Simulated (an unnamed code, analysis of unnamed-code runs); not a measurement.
# Preparing SrCl2 (Fm-3m) as a host crystal

Aim: the runs on the perfect crystal SrCl2 (Fm-3m) that a defect calculation needs first.

Calculated with the unnamed code; plane-wave PAW DFT, LDA; relaxation of the defect-free supercell from its symmetric sites, in the first sound run; inputs show where later runs differ.

## Step 1: Starting point

The cell holds 48 atoms: 16 Sr and 32 Cl. Cell: a = 11.781 Å, b = 11.781 Å, c = 11.781 Å, α = 109.5°, β = 109.5°, γ = 109.5°.

## Step 2: Defect free supercell relaxed from its symmetric sites

This cell, the one that will hold the defects, is built from the relaxed host. Symmetry fixes every atom, so this run gives the energy of the symmetric cell at the supercell's k-points, the reference for the test of stability.

pristine.symmetric/input.yaml

```yaml
crystal:
  lattice:
    - [-6.8019177575, 6.8019177575, 6.8019177575]
    - [6.8019177575, -6.8019177575, 6.8019177575]
    - [6.8019177575, 6.8019177575, -6.8019177575]
  atoms:
    - { symbol: Sr, position: [0.0, 0.0, 0.0] }
    - { symbol: Sr, position: [0.0, 0.25, 0.75] }
    - { symbol: Sr, position: [0.0, 0.5, 0.5] }
    - { symbol: Sr, position: [0.0, 0.75, 0.25] }
    - { symbol: Sr, position: [0.25, 0.0, 0.75] }
    - { symbol: Sr, position: [0.25, 0.25, 0.5] }
    - { symbol: Sr, position: [0.25, 0.5, 0.25] }
    - { symbol: Sr, position: [0.25, 0.75, 0.0] }
    - { symbol: Sr, position: [0.5, 0.0, 0.5] }
    - { symbol: Sr, position: [0.5, 0.25, 0.25] }
    - { symbol: Sr, position: [0.5, 0.5, 0.0] }
    - { symbol: Sr, position: [0.5, 0.75, 0.75] }
    - { symbol: Sr, position: [0.75, 0.0, 0.25] }
    - { symbol: Sr, position: [0.75, 0.25, 0.0] }
    - { symbol: Sr, position: [0.75, 0.5, 0.75] }
    - { symbol: Sr, position: [0.75, 0.75, 0.5] }
    - { symbol: Cl, position: [0.0, 0.0, 0.25] }
    - { symbol: Cl, position: [0.0, 0.25, 0.0] }
    - { symbol: Cl, position: [0.0, 0.5, 0.75] }
    - { symbol: Cl, position: [0.0, 0.75, 0.5] }
    - { symbol: Cl, position: [0.25, 0.0, 0.0] }
    - { symbol: Cl, position: [0.25, 0.25, 0.75] }
    - { symbol: Cl, position: [0.25, 0.5, 0.5] }
    - { symbol: Cl, position: [0.25, 0.75, 0.25] }
    - { symbol: Cl, position: [0.5, 0.0, 0.75] }
    - { symbol: Cl, position: [0.5, 0.25, 0.5] }
    - { symbol: Cl, position: [0.5, 0.5, 0.25] }
    - { symbol: Cl, position: [0.5, 0.75, 0.0] }
    - { symbol: Cl, position: [0.75, 0.0, 0.5] }
    - { symbol: Cl, position: [0.75, 0.25, 0.25] }
    - { symbol: Cl, position: [0.75, 0.5, 0.0] }
    - { symbol: Cl, position: [0.75, 0.75, 0.75] }
    - { symbol: Cl, position: [0.0, 0.0, 0.75] }
    - { symbol: Cl, position: [0.0, 0.25, 0.5] }
    - { symbol: Cl, position: [0.0, 0.5, 0.25] }
    - { symbol: Cl, position: [0.0, 0.75, 0.0] }
    - { symbol: Cl, position: [0.25, 0.0, 0.5] }
    - { symbol: Cl, position: [0.25, 0.25, 0.25] }
    - { symbol: Cl, position: [0.25, 0.5, 0.0] }
    - { symbol: Cl, position: [0.25, 0.75, 0.75] }
    - { symbol: Cl, position: [0.5, 0.0, 0.25] }
    - { symbol: Cl, position: [0.5, 0.25, 0.0] }
    - { symbol: Cl, position: [0.5, 0.5, 0.75] }
    - { symbol: Cl, position: [0.5, 0.75, 0.5] }
    - { symbol: Cl, position: [0.75, 0.0, 0.0] }
    - { symbol: Cl, position: [0.75, 0.25, 0.75] }
    - { symbol: Cl, position: [0.75, 0.5, 0.5] }
    - { symbol: Cl, position: [0.75, 0.75, 0.25] }
basis:
  ecutwfc: 420
  xc_grid: 2
hamiltonian:
  xc: lda
kpoints:
  mp_grid: { grid: [1, 1, 1] }
scf:
  occupations: { method: fermi_dirac, width: 0.01 }
  max_iter: 80
output:
  forces: true
relax:
  f_tol: 0.01
  max_steps: 60
  escape_saddle: false
checkpoint:
  write: "../pristine.symmetric.run"
  compress: false
  write_wavefunctions: false
  write_every: 100000
```

The run is started by

```bash
> dft run input.yaml --threads 4 --pin off --max-ram 7536MiB --backend cpu --events-out ev --progress --plain --runs-dir out
```

Numbers of over 12 decimals in the logs are rounded to 6 here.

The program printed:

```text
Engine: dft, x86_64-unknown-linux-gnu
Pseudopotentials: kind: paw
Pseudopotential: Sr, paw, valence charge 10, recommended cutoff 420 eV (normal), Sr.paw
Pseudopotential: Cl, paw, valence charge 7, recommended cutoff 420 eV (normal), Cl.paw
Functional definition: SPW92
  exchange = slater_x
  correlation = pw_c
Crystal: 48 atoms, lattice volume = 1258.792 Å³
Basis set: ecut = 420 eV, 24643 PW (Γ), exchange–correlation on 160×160×160 points (8 copies of the dense FFT grid, shifted against one another)
Bands: 240, of which v1, the nominal top of the filled ones, is band 192 counted from 1 (191 counted from 0)
Symmetry: 768 space group operations
Space group: Fm-3m (ITA 225), of the structure as read, at distance tolerance 1.1e-4 Å
k-points: 1
Non-local potential: Sr, projectors of the file, l = 0: 3, l = 1: 2, l = 2: 2
Non-local potential: Cl, projectors of the file, l = 0: 2, l = 1: 2, l = 2: 2
PAW form: soft (Blöchl's): semilocal exchange-correlation on the pseudo side does not see the compensation charge
PAW frozen core: Sr, regenerated for the run's functional, and the local potential with it (the file was generated under x = pbe(κ = 0.804, μ = 0.219515), c = pbe(β = 0.066725))
PAW frozen core: Cl, regenerated for the run's functional, and the local potential with it (the file was generated under x = pbe(κ = 0.804, μ = 0.219515), c = pbe(β = 0.066725))
PAW one-centre angular grid: Sr, 110 points (default); XC on 64 Gauss nodes
PAW one-centre angular grid: Cl, 110 points (default); XC on 64 Gauss nodes
Initial density: superposition of atomic densities (neutral atoms: chi_scale 0, normalization atom), corrected by the library's trained network
Initial wavefunctions: pseudopotential atomic-orbital guess
Functional: x = slater, c = lda
SCF iter   1: F=—  HF=-88641.317685 eV  |F-HF|=—  |Δ(HF+E_count)|=         —  Δρ=6.20e-3  dr2=4.44e-1  ethr=1.77e-3  ⟨swp⟩=14.0  Hψ=1490  notcnv=0  defer=5
preconditioner: auto → Resta (q_TF=auto, 2.238 Å⁻¹)  ε∞=3.1  [insulator: Δε(μ)=4.978 eV  Ē_g=13.574 eV  σ=0.010 eV  W_gap=1.00  n_scr=224 (ndim 8)  ℏωp=19.6 eV  f_vac=0.078  D(μ)=0.00/eV (n_scr^D=0)  ε∞_Penn≈3.1]
SCF iter   2: F=—  HF=-88641.213353 eV  |F-HF|=—  |Δ(HF+E_count)|=   1.04e-1  Δρ=3.14e-3  dr2=9.27e-2  ethr=1.16e-4  ⟨swp⟩=3.0  Hψ=376  notcnv=0  defer=44
SCF iter   3: F=—  HF=-88641.188686 eV  |F-HF|=—  |Δ(HF+E_count)|=   2.47e-2  Δρ=4.97e-4  dr2=2.93e-3  ethr=2.41e-5  ⟨swp⟩=3.0  Hψ=299  notcnv=0  defer=44
SCF iter   4: F=—  HF=-88641.188725 eV  |F-HF|=—  |Δ(HF+E_count)|=   3.88e-5  Δρ=9.26e-5  dr2=1.43e-4  ethr=7.64e-7  ⟨swp⟩=2.0  Hψ=368  notcnv=0  defer=44
SCF iter   5: F=—  HF=-88641.189040 eV  |F-HF|=—  |Δ(HF+E_count)|=   3.15e-4  Δρ=3.00e-5  dr2=9.84e-6  ethr=3.73e-8  ⟨swp⟩=2.0  Hψ=327  notcnv=0  defer=44
SCF iter   6: F=—  HF=-88641.190804 eV  |F-HF|=—  |Δ(HF+E_count)|=   1.76e-3  Δρ=7.24e-6  dr2=8.79e-7  ethr=2.56e-9  ⟨swp⟩=2.0  Hψ=370  notcnv=0  defer=44
SCF iter   7: F=-88641.190804 eV  HF=-88641.190804 eV  |F-HF|=4.67e-8  |Δ(HF+E_count)|=   4.08e-7  Δρ=2.97e-6  dr2=9.77e-8  ethr=2.60e-11  ⟨swp⟩=4.0  Hψ=820  notcnv=0
SCF 1 converged in 7 iterations: F = -88641.190804 eV  dr2 = 9.77e-8
  greatest PAW one-centre occupation: 0.986 electrons in one spin orbital (limit 2), on the Sr atom at site 15 (counted from 0), in its partial waves of l = 0
relax step   1: F+E_penalty+E_count = -88641.19080426 eV  Δ(F+E_penalty+E_count) = +0.000e0 eV  max|allowed force component| = 3.437e-24 eV/Å  Δτ_max = 0.0000 Å  (7 SCF iters, accepted)
SCF converged after 7 iterations
Free energy (F): -88641.190804 eV
Harris-Foulkes:  -88641.190804 eV  (|F-HF|=4.67e-8)
Internal energy: -88641.190804 eV  (E = F + TS)
E sigma→0 (E₀):  -88641.190804 eV
Fermi energy:    6.171281 eV
--- Per-component energies (eV) ---
  E_band       = -2161.354809
  E_kinetic    = 9120.204823
  E_local      = -18256.848477  (includes V_loc(G=0)·N_el)
  E_nonlocal   = 4264.954039
  E_hartree    = 4928.790119
  E_xc         = -6159.335045
  E_vxc        = -6507.946820  (∫ρ·V_xc dr)
  E_paw        = -61563.731258  (= ΣΔE_a)
  E_vpaw       = -639.319449  (= ΣTr[D̂ρ^β])
  E_aug_tail   = 0.003161  (compensation charges beyond the density's cutoff)
  E_ewald      = -20986.030068
  E_core_change = 10.801902  (= ΣΔE_core)
  E_smearing   = -0.000000  (= −TS)
  E_closure    = -0.000000  (closes the sum)
  Σ components = -88641.190804   (vs F -88641.190804, Δ=0.00e0)
--- Forces (eV/Å), atoms counted from 1 ---
  atom   1  Sr     0.00000000    -0.00000000     0.00000000
  atom   2  Sr     0.00000000    -0.00000000    -0.00000000
  atom   3  Sr     0.00000000    -0.00000000    -0.00000000
  atom   4  Sr     0.00000000    -0.00000000    -0.00000000
  atom   5  Sr     0.00000000     0.00000000    -0.00000000
  atom   6  Sr     0.00000000    -0.00000000     0.00000000
  atom   7  Sr     0.00000000    -0.00000000     0.00000000
  atom   8  Sr     0.00000000     0.00000000    -0.00000000
  atom   9  Sr     0.00000000    -0.00000000    -0.00000000
  atom  10  Sr     0.00000000    -0.00000000    -0.00000000
  atom  11  Sr     0.00000000    -0.00000000     0.00000000
  atom  12  Sr     0.00000000    -0.00000000    -0.00000000
  atom  13  Sr     0.00000000    -0.00000000     0.00000000
  atom  14  Sr     0.00000000    -0.00000000     0.00000000
  atom  15  Sr     0.00000000    -0.00000000     0.00000000
  atom  16  Sr     0.00000000    -0.00000000     0.00000000
  atom  17  Cl     0.00000000    -0.00000000    -0.00000000
  atom  18  Cl     0.00000000     0.00000000    -0.00000000
  atom  19  Cl     0.00000000    -0.00000000    -0.00000000
  atom  20  Cl     0.00000000     0.00000000    -0.00000000
  atom  21  Cl     0.00000000    -0.00000000    -0.00000000
  atom  22  Cl    -0.00000000    -0.00000000    -0.00000000
  atom  23  Cl     0.00000000    -0.00000000    -0.00000000
  atom  24  Cl     0.00000000    -0.00000000    -0.00000000
  atom  25  Cl    -0.00000000    -0.00000000    -0.00000000
  atom  26  Cl     0.00000000    -0.00000000    -0.00000000
  atom  27  Cl    -0.00000000     0.00000000    -0.00000000
  atom  28  Cl    -0.00000000    -0.00000000    -0.00000000
  atom  29  Cl     0.00000000    -0.00000000    -0.00000000
  atom  30  Cl     0.00000000    -0.00000000    -0.00000000
  atom  31  Cl     0.00000000    -0.00000000    -0.00000000
  atom  32  Cl     0.00000000    -0.00000000    -0.00000000
  atom  33  Cl    -0.00000000     0.00000000    -0.00000000
  atom  34  Cl    -0.00000000    -0.00000000     0.00000000
  atom  35  Cl    -0.00000000    -0.00000000     0.00000000
  atom  36  Cl    -0.00000000     0.00000000     0.00000000
  atom  37  Cl     0.00000000     0.00000000     0.00000000
  atom  38  Cl    -0.00000000    -0.00000000     0.00000000
  atom  39  Cl    -0.00000000     0.00000000     0.00000000
  atom  40  Cl    -0.00000000     0.00000000     0.00000000
  atom  41  Cl    -0.00000000     0.00000000    -0.00000000
  atom  42  Cl    -0.00000000     0.00000000     0.00000000
  atom  43  Cl    -0.00000000     0.00000000     0.00000000
  atom  44  Cl    -0.00000000     0.00000000    -0.00000000
  atom  45  Cl    -0.00000000     0.00000000     0.00000000
  atom  46  Cl    -0.00000000     0.00000000     0.00000000
  atom  47  Cl    -0.00000000     0.00000000     0.00000000
  atom  48  Cl    -0.00000000     0.00000000     0.00000000
  max |Σ_I F_I| component: 1.07e-23 eV/Å
--- Relaxed structure (1 steps of the walk, 1 accepted, 0 SCFs on fresh bases) ---
  F+E_penalty+E_count = -88641.19080426 eV   max|allowed force component| = 3.437e-24 eV/Å
  atoms:
    - { symbol: Sr, position: [0.0, 0.0, 0.0] }
    - { symbol: Sr, position: [0.0, 0.25, 0.75] }
    - { symbol: Sr, position: [0.0, 0.5, 0.5] }
    - { symbol: Sr, position: [0.0, 0.75, 0.25] }
    - { symbol: Sr, position: [0.25, 0.0, 0.75] }
    - { symbol: Sr, position: [0.25, 0.25, 0.5] }
    - { symbol: Sr, position: [0.25, 0.5, 0.25] }
    - { symbol: Sr, position: [0.25, 0.75, 0.0] }
    - { symbol: Sr, position: [0.5, 0.0, 0.5] }
    - { symbol: Sr, position: [0.5, 0.25, 0.25] }
    - { symbol: Sr, position: [0.5, 0.5, 0.0] }
    - { symbol: Sr, position: [0.5, 0.75, 0.75] }
    - { symbol: Sr, position: [0.75, 0.0, 0.25] }
    - { symbol: Sr, position: [0.75, 0.25, 0.0] }
    - { symbol: Sr, position: [0.75, 0.5, 0.75] }
    - { symbol: Sr, position: [0.75, 0.75, 0.5] }
    - { symbol: Cl, position: [0.0, 0.0, 0.25] }
    - { symbol: Cl, position: [0.0, 0.25, 0.0] }
    - { symbol: Cl, position: [0.0, 0.5, 0.75] }
    - { symbol: Cl, position: [0.0, 0.75, 0.5] }
    - { symbol: Cl, position: [0.25, 0.0, 0.0] }
    - { symbol: Cl, position: [0.25, 0.25, 0.75] }
    - { symbol: Cl, position: [0.25, 0.5, 0.5] }
    - { symbol: Cl, position: [0.25, 0.75, 0.25] }
    - { symbol: Cl, position: [0.5, 0.0, 0.75] }
    - { symbol: Cl, position: [0.5, 0.25, 0.5] }
    - { symbol: Cl, position: [0.5, 0.5, 0.25] }
    - { symbol: Cl, position: [0.5, 0.75, 0.0] }
    - { symbol: Cl, position: [0.75, 0.0, 0.5] }
    - { symbol: Cl, position: [0.75, 0.25, 0.25] }
    - { symbol: Cl, position: [0.75, 0.5, 0.0] }
    - { symbol: Cl, position: [0.75, 0.75, 0.75] }
    - { symbol: Cl, position: [0.0, 0.0, 0.75] }
    - { symbol: Cl, position: [0.0, 0.25, 0.5] }
    - { symbol: Cl, position: [0.0, 0.5, 0.25] }
    - { symbol: Cl, position: [0.0, 0.75, 0.0] }
    - { symbol: Cl, position: [0.25, 0.0, 0.5] }
    - { symbol: Cl, position: [0.25, 0.25, 0.25] }
    - { symbol: Cl, position: [0.25, 0.5, 0.0] }
    - { symbol: Cl, position: [0.25, 0.75, 0.75] }
    - { symbol: Cl, position: [0.5, 0.0, 0.25] }
    - { symbol: Cl, position: [0.5, 0.25, 0.0] }
    - { symbol: Cl, position: [0.5, 0.5, 0.75] }
    - { symbol: Cl, position: [0.5, 0.75, 0.5] }
    - { symbol: Cl, position: [0.75, 0.0, 0.0] }
    - { symbol: Cl, position: [0.75, 0.25, 0.75] }
    - { symbol: Cl, position: [0.75, 0.5, 0.5] }
    - { symbol: Cl, position: [0.75, 0.75, 0.25] }
```

Wall time 12 s (4 threads of Intel Xeon Platinum 8488C (Sapphire Rapids), shared host); peak memory 1.2 GiB.

The forces vanish from the start, and no atom moves.

(Continued in part 2 of 2.)

[Logs are printed without paths, hosts, clocks, repeated set-up lines and the standing remarks that a program may print on its own settings, such as how far it seeks lower states.]

[Hosts, paths, dates, database ids (printed as entryN), source tags and the programs' standing remarks are cut or masked in the printed files.]

[Runs of the host that timed out are not shown.]

[For some hosts the program warned that the k-mesh of the response run may be too coarse for force constants and the static dielectric constant; such warnings are not always shown.]
